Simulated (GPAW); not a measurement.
**GaN: converging an optical spectrum**

Aim: the k-mesh of the sum at mesh points that the static response and the spectrum of GaN need.

Method: DFT, PBE, plane-wave PAW (GPAW data sets), scalar-relativistic, RPA, optical limit, in GPAW 26.7.0.

Report form: the programs' logs are mostly left out.

**1. Set-up**

Symmetry: F-43m, No. 216, cubic system. Conventional cell: a = 4.507 Å, b = 4.507 Å, c = 4.507 Å, α = 90.00°, β = 90.00°, γ = 90.00°. Nearest to Ga lie 4 N at 1.95 Å. N has 4 Ga at 1.95 Å nearest. Farther neighbours and most contacts between anions are not listed.

**2. Ground state**

First the ground state: is it a metal or has it a gap?

gs.py

```python
from ase import Atoms
from ase.dft.bandgap import bandgap
from gpaw import GPAW, PW, FermiDirac

atoms = Atoms(['Ga', 'N'],
              cell=[[0.000000000000, 2.253500607500, 2.253500607500],
                    [2.253500607500, 0.000000000000, 2.253500607500],
                    [2.253500607500, 2.253500607500, 0.000000000000]],
              scaled_positions=[[0.000000000000, 0.000000000000, 0.000000000000],
                                [0.250000000000, 0.250000000000, 0.250000000000]],
              pbc=[True, True, True])
atoms.calc = GPAW(mode=PW(550), xc='PBE', kpts={'size': (9, 9, 9), 'gamma': True},
                  occupations=FermiDirac(0.05), maxiter=150, txt='gs.txt')
print('energy (eV)', atoms.get_potential_energy())
print('Fermi level (eV)', atoms.calc.get_fermi_level())
print('valence electrons', atoms.calc.get_number_of_electrons())
print('gap (eV)', bandgap(atoms.calc, output=None)[0])
print('direct gap (eV)', bandgap(atoms.calc, direct=True, output=None)[0])
atoms.calc.write('gs.gpw')
```

Started as:

```console
OMP_NUM_THREADS=1 python gs.py
```

It took 5.7 s on 1 thread of Arm Neoverse V1, shared host; peak memory 0.12 GiB.

There is a gap, 1.76 eV on this mesh (points off the mesh can give less), so no carriers' term is needed.

**3. Bands for the response**

At the fixed density, many empty bands are solved on the mesh of the response, since the spectrum sums over them.

nscf.py

```python
from ase.dft.bandgap import bandgap
from gpaw import GPAW, FermiDirac

calc = GPAW('gs.gpw').fixed_density(kpts={'size': (16, 16, 16), 'gamma': True}, nbands=26, convergence={'bands': 20},
                                    occupations=FermiDirac(0.001), txt='nscf.txt')
print('gap (eV)', bandgap(calc, output=None)[0])
print('direct gap (eV)', bandgap(calc, direct=True, output=None)[0])
print('top band over the Fermi level (eV)', min(calc.get_eigenvalues(kpt=k)[19] for k in range(len(calc.get_ibz_k_points()))) - calc.get_fermi_level())
calc.write('full.gpw', mode='all')
```

Started as:

```console
OMP_NUM_THREADS=1 python nscf.py
```

Run time: 40 s. Hardware: 1 thread; peak memory 0.19 GiB.

**4. Dielectric function, RPA**

Local fields let the induced charge screen the field inside the cell, which as a rule lowers ε, most along directions where the density is uneven.

df.py

```python
from gpaw.response.df import DielectricFunction

df = DielectricFunction('full.gpw', frequencies={'type': 'nonlinear', 'domega0': 0.03, 'omega2': 8},
                        ecut=70,
                        eta=0.12,
                        nbands=20,
                        txt='df.txt')
for direction in ['x']:
    df.get_dielectric_function(xc='RPA', direction=direction, filename=f'df_{direction}.csv')
```

Started as:

```console
OMP_NUM_THREADS=1 python df.py
```

The job ended after 6.8 s (1 thread; peak memory 0.21 GiB).

Values under the direct gap are tails of Lorentzian lines. Table of Im ε, E ∥ x by photon energy; read off at these points:

| photon energy (eV) | Im ε, E ∥ x |
| --- | --- |
| 0.000 | 0 |
| 0.250 | 0.0106 |
| 0.500 | 0.0222 |
| 0.750 | 0.0361 |
| 1.000 | 0.0552 |
| 1.250 | 0.0876 |
| 1.500 | 0.174 |
| 1.750 | 0.586 |
| 2.000 | 0.489 |
| 2.250 | 1.57 |
| 2.500 | 1.22 |
| 2.750 | 1.37 |
| 3.000 | 1.67 |
| 3.139 | 2.31 |
| 3.250 | 1.97 |
| 3.500 | 1.51 |
| 3.750 | 1.79 |
| 4.000 | 2.30 |
| 4.250 | 2.03 |
| 4.500 | 2.39 |
| 4.750 | 2.31 |
| 5.000 | 2.81 |
| 5.250 | 3.48 |
| 5.500 | 3.54 |
| 5.750 | 4.95 |
| 6.000 | 5.73 |
| 6.250 | 5.80 |
| 6.500 | 7.71 |
| 6.548 | 7.90 |
| 6.750 | 7.12 |
| 7.000 | 6.95 |
| 7.250 | 8.05 |
| 7.323 | 8.21 |
| 7.500 | 8.19 |
| 7.750 | 6.00 |
| 8.000 | 5.17 |
| 8.250 | 4.15 |
| 8.500 | 3.58 |
| 8.750 | 3.51 |
| 9.000 | 4.87 |
| 9.218 | 5.85 |
| 9.250 | 5.80 |
| 9.500 | 5.63 |
| 9.750 | 5.57 |
| 10.000 | 5.14 |
| 10.250 | 4.13 |
| 10.500 | 4.20 |
| 10.750 | 3.92 |
| 11.000 | 3.85 |
| 11.250 | 4.14 |
| 11.500 | 5.09 |
| 11.750 | 5.69 |
| 11.788 | 5.76 |
| 12.000 | 5.39 |
| 12.250 | 4.18 |
| 12.500 | 4.28 |
| 12.750 | 4.03 |
| 13.000 | 2.77 |
| 13.250 | 2.42 |
| 13.500 | 2.55 |
| 13.750 | 2.39 |

**5. K-mesh of the sum at mesh points**

A plain sum over mesh points converges slowly, because sharp features of the joint density of states are sampled at few places.

df.py is that of step 4.

Each run of this series follows a band step on its own mesh, and only the first axis is run.

| k-mesh of the sum at mesh points | electronic dielectric constant ε∞, mean over x, y and z (by symmetry where fewer were run) | against the last (%) | curve against the last (%) | time | memory (GiB) |
| --- | --- | --- | --- | --- | --- |
| 6×6×6 | 6.646 | +17.80 | 35.0 | 8 s | 0.2 |
| 8×8×8 | 5.946 | +5.39 | 21.6 | 12 s | 0.2 |
| 9×9×9 | 5.821 | +3.17 | 17.4 | 14 s | 0.2 |
| 11×11×11 | 5.71 | +1.20 | 12.0 | 20 s | 0.21 |
| 13×13×13 | 5.669 | +0.49 | 10.3 | 28 s | 0.21 |
| 16×16×16 | 5.649 | +0.12 | 6.5 | 47 s | 0.21 |
| 18×18×18 | 5.645 | +0.05 | 6.4 | 62 s | 0.22 |
| 21×21×21 | 5.642 | +0.00 | 0.0 | 87 s | 0.22 |

The curve's departure is the area between Im ε of a run and of the last, over the area under the last, as far as both reach. Times are for 1 thread of Arm Neoverse V1, shared host, the bands' step included.

The Im ε has structure finer than the step of the table below, so its rows give means over 0.25 eV, whole bins alone (the curve runs from 0 to 14.0 eV). Peaks (eV: height): 6×6×6 1.768: 8.38, 3.679: 9.06, 5.270: 10.3, 6.494: 9.39, 6.875: 11.2, 9.416: 6.97, 11.479: 7.26; 13×13×13 2.432: 2.21, 3.636: 2.63, 5.515: 4.49, 6.125: 7.35, 7.210: 8.35, 9.617: 5.80, 11.866: 5.34; 21×21×21 7.438: 8.24, 9.218: 5.78, 11.710: 5.57.

The runs together. The Im ε by photon energy; means over each step:

| photon energy (eV) | 6×6×6 | 13×13×13 | 21×21×21 |
| --- | --- | --- | --- |
| 0.25 | 0.0301 | 0.0112 | 0.0104 |
| 0.50 | 0.0667 | 0.0235 | 0.0217 |
| 0.75 | 0.121 | 0.0389 | 0.0352 |
| 1.00 | 0.224 | 0.0612 | 0.0533 |
| 1.25 | 0.488 | 0.104 | 0.0824 |
| 1.50 | 1.72 | 0.253 | 0.153 |
| 1.75 | 6.52 | 0.766 | 0.379 |
| 2.00 | 2.23 | 0.457 | 0.814 |
| 2.25 | 0.636 | 0.926 | 1.06 |
| 2.50 | 0.375 | 1.74 | 1.30 |
| 2.75 | 0.343 | 1.32 | 1.58 |
| 3.00 | 0.445 | 1.36 | 1.36 |
| 3.25 | 0.866 | 1.35 | 1.81 |
| 3.50 | 3.50 | 2.28 | 1.74 |
| 3.75 | 6.53 | 2.17 | 1.80 |
| 4.00 | 1.62 | 1.69 | 2.05 |
| 4.25 | 0.852 | 1.59 | 2.20 |
| 4.50 | 1.26 | 2.73 | 2.05 |
| 4.75 | 2.76 | 2.60 | 2.74 |
| 5.00 | 2.74 | 2.61 | 2.58 |
| 5.25 | 8.17 | 3.32 | 3.32 |
| 5.50 | 5.04 | 4.20 | 3.76 |
| 5.75 | 3.74 | 3.64 | 4.98 |
| 6.00 | 2.98 | 6.23 | 5.23 |
| 6.25 | 4.38 | 6.56 | 6.19 |
| 6.50 | 8.56 | 6.42 | 7.03 |
| 6.75 | 8.75 | 7.58 | 7.57 |
| 7.00 | 10.8 | 7.66 | 7.45 |
| 7.25 | 10.1 | 7.83 | 7.36 |
| 7.50 | 6.03 | 6.39 | 7.81 |
| 7.75 | 4.47 | 6.99 | 6.42 |
| 8.00 | 3.33 | 6.30 | 5.54 |
| 8.25 | 1.72 | 4.07 | 4.08 |
| 8.50 | 2.23 | 2.87 | 3.41 |
| 8.75 | 4.12 | 3.81 | 3.69 |
| 9.00 | 5.02 | 4.91 | 4.96 |
| 9.25 | 6.44 | 5.50 | 5.72 |
| 9.50 | 6.45 | 5.63 | 5.53 |
| 9.75 | 5.72 | 5.74 | 5.45 |
| 10.00 | 5.62 | 5.20 | 5.16 |
| 10.25 | 3.90 | 4.36 | 4.48 |
| 10.50 | 4.24 | 3.86 | 3.88 |
| 10.75 | 2.98 | 3.62 | 3.92 |
| 11.00 | 4.55 | 4.17 | 3.92 |
| 11.25 | 4.38 | 4.47 | 4.24 |
| 11.50 | 6.58 | 5.05 | 5.17 |
| 11.75 | 5.67 | 5.18 | 5.45 |
| 12.00 | 3.79 | 5.29 | 5.11 |
| 12.25 | 3.84 | 5.00 | 4.82 |
| 12.50 | 4.03 | 3.91 | 4.00 |
| 12.75 | 4.23 | 3.23 | 3.62 |
| 13.00 | 3.51 | 3.27 | 3.15 |
| 13.25 | 2.84 | 2.97 | 2.62 |
| 13.50 | 2.30 | 2.51 | 2.37 |
| 13.75 | 2.76 | 1.98 | 2.33 |

From 13×13×13 on, the result stays within 1 % of the last run, at 32 % of its time. The curve still moves by 6 % between the last two runs.

**6. Results**

| Item | Value |
| --- | --- |
| k-mesh of the sum at mesh points | 13×13×13 (5.669, 28 s) |

What this shows: Settings that hold the static response within 1 %: k-mesh of the sum at mesh points: 13×13×13. The cheapest run is off by 17.8 %. The other settings weren't varied here. Convergence concerns the numerics only. Excitons and phonon-assisted transitions are missing; PBE gaps are as a rule too small, which pulls the onset down and ε∞ up. The sum runs over mesh points, so small or evenly spaced maxima can still be ripples of the mesh.

[Machine, clock and banner lines and Python warnings are left out of the logs.]

[Logs are printed without paths, hosts, clocks, repeated set-up lines and the standing remarks that a program may print on its own settings, such as how far it seeks lower states.]

[Hosts, paths, dates, database ids (printed as entryN), source tags and the programs' standing remarks are cut or masked in the printed files.]
